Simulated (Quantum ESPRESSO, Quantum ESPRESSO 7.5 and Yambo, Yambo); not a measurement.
## Quasiparticle gap of WS2 (2H monolayer) in Yambo

How does a plane-wave GW calculation on WS2 (2H monolayer) run from the first input to the gap?

Program: Quantum ESPRESSO 7.5 and Yambo 5.3.0. Level of theory: PBE and many-body steps on it, plane waves. Results are calculated unless marked as measured.

**What was measured.**

- Gap 2.238 ± 0.003 eV: free-particle direct gap at K; magneto-absorption of Rydberg excitons; 4 K; monolayer (exfoliated monolayer encapsulated in hBN) (“Revealing exciton masses and dielectric properties of monolayer semiconductors with high magnetic fields”, 2019, pmc:6744484).

- Gap 2.72 eV: quasiparticle gap from STS in WS2 area away from isolated Mo atoms; STS; 87 K; monolayer on graphite (“Microscopic basis for the band engineering of Mo1−xWxS2-based heterojunction”, 2015, pmc:4595798).

- Gap 2.14 eV: transport (quasiparticle) gap of monolayer from electron and hole threshold voltage difference; ionic liquid gated FET transport; 240 K; monolayer (exfoliated monolayer on SiO2/Si covered by DEME-TFSI ionic liquid) (“Mono- and Bilayer WS2 Light-Emitting Transistors”, 2014, arxiv:1403.7551).

- Gap 2.014 eV: optical gap, neutral exciton X emission (not the quasiparticle gap); photoluminescence, 532 nm excitation; 295 K; monolayer (exfoliated monolayer on SiO2/Si, in ambient) on SiO2/Si (“Room temperature multi-phonon upconversion photoluminescence in monolayer semiconductor WS2”, 2019, pmc:6328540).

- Gap 1.95 eV: optical gap, direct at K, PL peak position; micro-photoluminescence; 300 K; monolayer (single layer) on SiO2/Si (“Indirect to direct band gap crossover in two-dimensional WS2(1-x)Se2x alloys”, 2020, arxiv:2011.12587).

This is a selection; 30 further reports are not listed.

Report form: the programs' logs are mostly left out.

**1. Set-up**

The cell holds 3 atoms: 1 W and 2 S. Cell: a = 3.601 Å, b = 3.601 Å, c = 16.000 Å, α = 90.0°, β = 90.0°, γ = 120.0°. It derives from  ([{'formula': 'WS2', 'spacegroup': 194, 'source': 'prototype of the bulk crystal'}]). Vacuum lies along c.

The start is a generated structure, not a measured one. Spin-orbit coupling is left out unless a step names it.

**2. Relaxation**

This step: Quantum ESPRESSO 7.5; DFT, PBE, plane waves, norm-conserving pseudopotentials.

Gaps follow bond lengths, so the structure is brought to rest first.

File pw.in:

```
&control
  calculation = 'vc-relax'
  prefix = 'x'
  outdir = 'o'
  pseudo_dir = 'pseudo'
  forc_conv_thr = 4e-4
  nstep = 60
/
&system
  ibrav = 0
  nat = 3
  ntyp = 2
  ecutwfc = 85.1
  nbnd = 18
  force_symmorphic = .true.
  occupations = 'smearing'
  smearing = 'fd'
  degauss = 0.002
/
&electrons
  conv_thr = 1e-9
  electron_maxstep = 80
  mixing_beta = 0.5
/
&ions
/
&cell
  press_conv_thr = 0.3
  cell_dofree = '2Dxy'
/
ATOMIC_SPECIES
  W 183.84 W.upf
  S 32.06 S.upf
CELL_PARAMETERS angstrom
  3.6013567800 -0.0000000000 0.0000000000
  -1.8006783900 3.1188664596 0.0000000000
  0.0000000000 0.0000000000 16.0000000000
ATOMIC_POSITIONS crystal
  W 0.3333333333 0.6666666667 0.5000000000
  S 0.6666666667 0.3333333333 0.6098839175
  S 0.6666666667 0.3333333333 0.3901160825
K_POINTS automatic
  9 9 1 0 0 0
```

Launch:

```console
OMP_NUM_THREADS=1 mpirun -n 8 pw.x -nk 8 -in pw.in > pw.out
```

It took 96 s on 8 MPI ranks of Arm Neoverse V2, shared host; peak memory 1.2 GiB; 13 min of CPU time.

Relaxation path:

```csv
step,energy less that of the first step (eV),largest force (eV/Å),volume (Å³)
1,0.0000,3.5511,179.71
2,-0.8831,2.8913,173.32
3,-1.6989,1.8206,165.70
4,-2.3098,0.3006,154.60
5,-2.3848,1.0217,149.39
6,-2.4465,0.8997,146.09
7,-2.5064,0.4120,142.50
8,-2.5185,0.0276,140.65
9,-2.5185,0.0014,140.73
10,-2.5179,0.0019,140.73
```

```csv
cell as run,before,after,change
a (Å),3.601,3.187,-11.5 %
b (Å),3.601,3.187,-11.5 %
```

The atoms that moved most (Å, along periodic axes as changes of fractional coordinates times the final cell, across vacuum about the mean position):

```csv
atom,dx,dy,dz,length
S3,0.000,0.000,0.187,0.187
S2,0.000,0.000,-0.187,0.187
```

Final coordinates:

```xyz
3
Lattice="3.1869 0.0000 0.0000 -1.5935 2.7600 0.0000 0.0000 0.0000 16.0000" Properties=species:S:1:pos:R:3
W     0.0000    1.8400    8.0000
S     1.5935    0.9200    9.5714
S     1.5935    0.9200    6.4286
```

**3. Ground state**

The ground-state density comes first.

File pw.in:

```
&control
  calculation = 'scf'
  prefix = 'x'
  outdir = 'o'
  pseudo_dir = 'pseudo'
  tprnfor = .true.
  tstress = .true.
/
&system
  ibrav = 0
  nat = 3
  ntyp = 2
  ecutwfc = 62.0
  nbnd = 18
  force_symmorphic = .true.
/
&electrons
  conv_thr = 1e-10
  electron_maxstep = 80
  mixing_beta = 0.5
/
ATOMIC_SPECIES
  W 183.84 W.upf
  S 32.06 S.upf
CELL_PARAMETERS angstrom
  3.1869316859 0.0000000000 0.0000000000
  -1.5934658430 2.7599638001 0.0000000000
  0.0000000000 0.0000000000 16.0000000000
ATOMIC_POSITIONS crystal
  W 0.3333333333 0.6666666667 0.5000000000
  S 0.6666666667 0.3333333333 0.5982131477
  S 0.6666666667 0.3333333333 0.4017868523
K_POINTS automatic
  12 12 1 0 0 0
```

Run time: 9.5 s. Hardware: 8 MPI ranks; peak memory 0.72 GiB; 75 s of CPU time.

This step gave:

| Quantity | Value |
| --- | --- |
| total energy | -2667.1884 eV |
| gap | 1.811 eV |
| k of the valence top | 0.3333, 0.3333, 0 |
| k of the conduction bottom | 0.3333, 0.3333, 0 |
| least direct gap | 1.811 eV |
| pressure | -0.01 GPa |

The gap is direct, at (0.333, 0.333, 0.000).

**4. Bands along the symmetry lines**

Levels along a band path, at the cheap level, show where the edges lie and whether the meshes to come will hold them.

File pw.in:

```
&control
  calculation = 'bands'
  prefix = 'x'
  outdir = 'o'
  pseudo_dir = 'pseudo'
/
&system
  ibrav = 0
  nat = 3
  ntyp = 2
  ecutwfc = 62.0
  nbnd = 19
  force_symmorphic = .true.
/
&electrons
  conv_thr = 1e-9
  electron_maxstep = 80
  diago_full_acc = .true.
  diago_thr_init = 5e-6
/
ATOMIC_SPECIES
  W 183.84 W.upf
  S 32.06 S.upf
CELL_PARAMETERS angstrom
  3.1869316859 0.0000000000 0.0000000000
  -1.5934658430 2.7599638001 0.0000000000
  0.0000000000 0.0000000000 16.0000000000
ATOMIC_POSITIONS crystal
  W 0.3333333333 0.6666666667 0.5000000000
  S 0.6666666667 0.3333333333 0.5982131477
  S 0.6666666667 0.3333333333 0.4017868523
K_POINTS crystal
  25
  0.00000000 0.00000000 0.00000000 1
  0.06250000 0.00000000 0.00000000 1
  0.12500000 0.00000000 0.00000000 1
  0.18750000 0.00000000 0.00000000 1
  0.25000000 0.00000000 0.00000000 1
  0.31250000 0.00000000 0.00000000 1
  0.37500000 0.00000000 0.00000000 1
  0.43750000 0.00000000 0.00000000 1
  0.50000000 0.00000000 0.00000000 1
  0.47916667 0.04166667 0.00000000 1
  0.45833333 0.08333333 0.00000000 1
  0.43750000 0.12500000 0.00000000 1
  0.41666666 0.16666666 0.00000000 1
  0.39583333 0.20833333 0.00000000 1
  0.37500000 0.25000000 0.00000000 1
  0.35416666 0.29166666 0.00000000 1
  0.33333333 0.33333333 0.00000000 1
  0.29166666 0.29166666 0.00000000 1
  0.25000000 0.25000000 0.00000000 1
  0.20833333 0.20833333 0.00000000 1
  0.16666666 0.16666666 0.00000000 1
  0.12500000 0.12500000 0.00000000 1
  0.08333333 0.08333333 0.00000000 1
  0.04166667 0.04166667 0.00000000 1
  0.00000000 0.00000000 0.00000000 1
```

Run time: 3.6 s. Hardware: 8 MPI ranks; peak memory 0.6 GiB; 28 s of CPU time.

This step gave:

```yaml
gap: 1.811 eV
k_of_the_valence_top: 0.3333, 0.3333, 0
k_of_the_conduction_bottom: 0.3333, 0.3333, 0
least_direct_gap: 1.811 eV
```

The gap is 1.811 eV, as in the run before at this level.

The electronic bands at the labelled points (eV, zero at the top of the highest filled band):

```csv
point,band 10,band 11,band 12,band 13,band 14,band 15,band 16,band 17
Γ,-2.10,-1.62,-1.62,-0.04,2.87,2.87,3.02,3.02
halfway,-2.67,-2.01,-1.65,-0.85,2.31,2.53,3.14,4.07
M,-3.39,-2.12,-1.28,-0.92,2.84,3.28,4.03,4.69
halfway,-3.42,-2.79,-2.14,-0.43,2.52,3.54,3.81,4.75
K,-3.88,-3.23,-2.37,0.00,1.81,3.33,4.01,5.49
halfway,-3.42,-2.27,-1.37,-0.85,2.02,2.78,2.97,4.52
Γ,-2.10,-1.62,-1.62,-0.04,2.87,2.87,3.02,3.02
```

**5. Empty states on the mesh, 6×6×1 mesh, 65 bands**

The sums over transitions need many empty states on a uniform mesh; this step solves for them.

File pw.in:

```
&control
  calculation = 'nscf'
  prefix = 'x'
  outdir = 'o'
  pseudo_dir = 'pseudo'
/
&system
  ibrav = 0
  nat = 3
  ntyp = 2
  ecutwfc = 62.0
  nbnd = 65
  force_symmorphic = .true.
/
&electrons
  conv_thr = 1e-9
  electron_maxstep = 80
  diago_full_acc = .true.
  diago_thr_init = 5e-6
/
ATOMIC_SPECIES
  W 183.84 W.upf
  S 32.06 S.upf
CELL_PARAMETERS angstrom
  3.1869316859 0.0000000000 0.0000000000
  -1.5934658430 2.7599638001 0.0000000000
  0.0000000000 0.0000000000 16.0000000000
ATOMIC_POSITIONS crystal
  W 0.3333333333 0.6666666667 0.5000000000
  S 0.6666666667 0.3333333333 0.5982131477
  S 0.6666666667 0.3333333333 0.4017868523
K_POINTS automatic
  6 6 1 0 0 0
```

Launch:

```console
OMP_NUM_THREADS=1 mpirun -n 8 pw.x -nk 4 -in pw.in > pw.out
```

Elapsed: 4.1 s, on 8 MPI ranks; peak memory 0.58 GiB.

Numbers from this step:

```
gap                                                           : 1.811 eV
k of the valence top                                          : 0.3333, 0.3333, 0
k of the conduction bottom                                    : 0.3333, 0.3333, 0
least direct gap                                              : 1.811 eV
k points computed                                             : 7
lowest point of the top converged band, above the valence top : 27.35 eV
```

On this mesh the gap is 1.811 eV.

**6. Conversion and set-up**

This step: Yambo 5.3.0; conversion and set-up on PBE, plane waves, norm-conserving pseudopotentials.

The states are converted to the many-body program's format and the q mesh is built.

Launch:

```console
(cd o/x.save; p2y > p2y.log; mv SAVE ../..); yambo > setup.log
```

**7. Screening and self-energy, 6×6×1 mesh, 65 bands, screening to 95.2 eV**

G0W0 replaces the xc potential by the self-energy, built once from these orbitals. Only a window of levels is corrected, while the sums run over the empty bands that the input names.

This step: G0W0 on PBE, plane waves, norm-conserving pseudopotentials.

File gw1.in:

```
HF_and_locXC
gw0
dyson
ppa
em1d
rim_cut
rim_w
RandQpts= 3000000
RandGvec= 100 RL
CUTGeo= "slab z"
RandGvecW= 9 RL
EXXRLvcs= 62 Ry
VXCRLvcs= 248 Ry
Chimod= "HARTREE"
% BndsRnXp
 1 | 65 |
%
NGsBlkXp= 7 Ry
% LongDrXp
 1 | 1 | 0 |
%
% GbndRnge
 1 | 65 |
%
DysSolver= "n"
ExtendOut
PPAPntXp= 27.21138 eV
% QPkrange
 7 | 7 | 12 | 15 |
 1 | 1 | 12 | 15 |
%
```

Launch:

```console
OMP_NUM_THREADS=2 mpirun -n 4 yambo -F gw1.in -J gw1 -C gw1 > gw1.log
```

Numbers from this step:

```
G0W0 gap on the points computed              : 2.852 eV
starting gap on the mesh                     : 1.811 eV
k of the valence top                         : 0.3333, 0.3333, 0
k of the conduction bottom                   : 0.3333, 0.3333, 0
least direct G0W0 gap on the computed points : 2.852 eV
Z at the valence top                         : 0.7549
Z at the conduction bottom                   : 0.7542
```

The gap on the mesh goes from 1.81 eV to 2.85 eV, a correction of +1.04 eV.

Limits: finite bands, cutoff and mesh; no spin-orbit coupling. v1 is the top filled band, c1 the lowest empty one. The levels before and after the correction (eV, zero at the valence-band top of each column):

```csv
,conduction bottom,valence top
Kohn-Sham,1.81,0.00
G0W0,2.85,0.00
```

```csv
,level,energy (eV)
Kohn-Sham,(0.333 0.333 0) v2,-2.370
Kohn-Sham,(0.333 0.333 0) v1,0.000
Kohn-Sham,(0.333 0.333 0) c1,1.811
Kohn-Sham,(0.333 0.333 0) c2,3.334
G0W0,(0.333 0.333 0) v2,-2.967
G0W0,(0.333 0.333 0) v1,0.000
G0W0,(0.333 0.333 0) c1,2.852
G0W0,(0.333 0.333 0) c2,4.288
```

**8. Where the time went**

Times are wall times on the hardware named with each run, good to a factor of about two.

```csv
step,time,memory (GiB)
relaxation,96 s,1.2
ground state,9.5 s,0.72
bands along the symmetry lines,3.6 s,0.6
empty states on the mesh,4.1 s,0.58
```

**9. Results**

```
PBE gap              : 1.81 eV, direct
G0W0 gap on the mesh : 2.85 eV
GW settings          : 6×6×1 mesh, 65 bands, screening to 95.2 eV, Godby-Needs plasmon pole
known limits         : not at the basis limit; no spin-orbit coupling
```

In words: G0W0 moves the gap on the mesh from 1.81 eV to 2.85 eV (+1.04 eV), with Z of 0.75 and 0.75 at the edges. Only 2 of the mesh's irreducible points were corrected, so a valley elsewhere could overtake. The dearest step here is «relaxation». Against experiment, by G0W0@PBE: the direct gap of 2.85 eV lies +0.61 eV from the measured 2.238 ± 0.003 eV (electronic, 4 K, encapsulated, 2019); the gap of 2.85 eV lies +0.13 eV from the measured 2.72 eV (electronic, 87 K, on graphite, 2015); the gap of 2.85 eV lies +0.71 eV from the measured 2.14 eV (transport, 240 K, 2014); the direct gap of 2.85 eV lies +0.84 eV from the measured 2.014 eV (exciton, 295 K, on SiO2/Si, 2019); the direct gap of 2.85 eV lies +0.90 eV from the measured 1.95 eV (exciton, 300 K, on SiO2/Si, 2020). An exciton line or allowed optical edge lies below the quasiparticle gap by the binding energy; a forbidden edge can push the onset above it. The computed sheet is free-standing; a substrate or cover screens it further and lowers both gap and binding, while the exciton line moves little. The calculation has static nuclei and no excitons; a measured gap holds zero-point and thermal motion, which mostly lowers it. A miss this large is more than these effects usually give: the weak screening of a free sheet binds excitons tightly, and optical edges lie far under the quasiparticle gap. With atoms this heavy the missing spin-orbit coupling can matter too. Bands and cutoff are finite, so the gap is not at the basis limit. The miss can reach some tenths of an eV and take either sign; the mesh is an error of its own. In the G0W0 run levels were corrected at 2 k points alone, so a gap called «on the mesh» is the least over those, and an edge elsewhere would be missed.

[Paths, hosts, dates, memory and timing lines, banners, echoed tables and standing remarks are left out of the program output.]

[Logs are printed without paths, hosts, clocks, repeated set-up lines and the standing remarks that a program may print on its own settings, such as how far it seeks lower states.]

[Runs of the session that timed out or met a known fault of the program may be left out.]

[Hosts, paths, dates, database ids (printed as entryN), source tags and the programs' standing remarks are cut or masked in the printed files.]
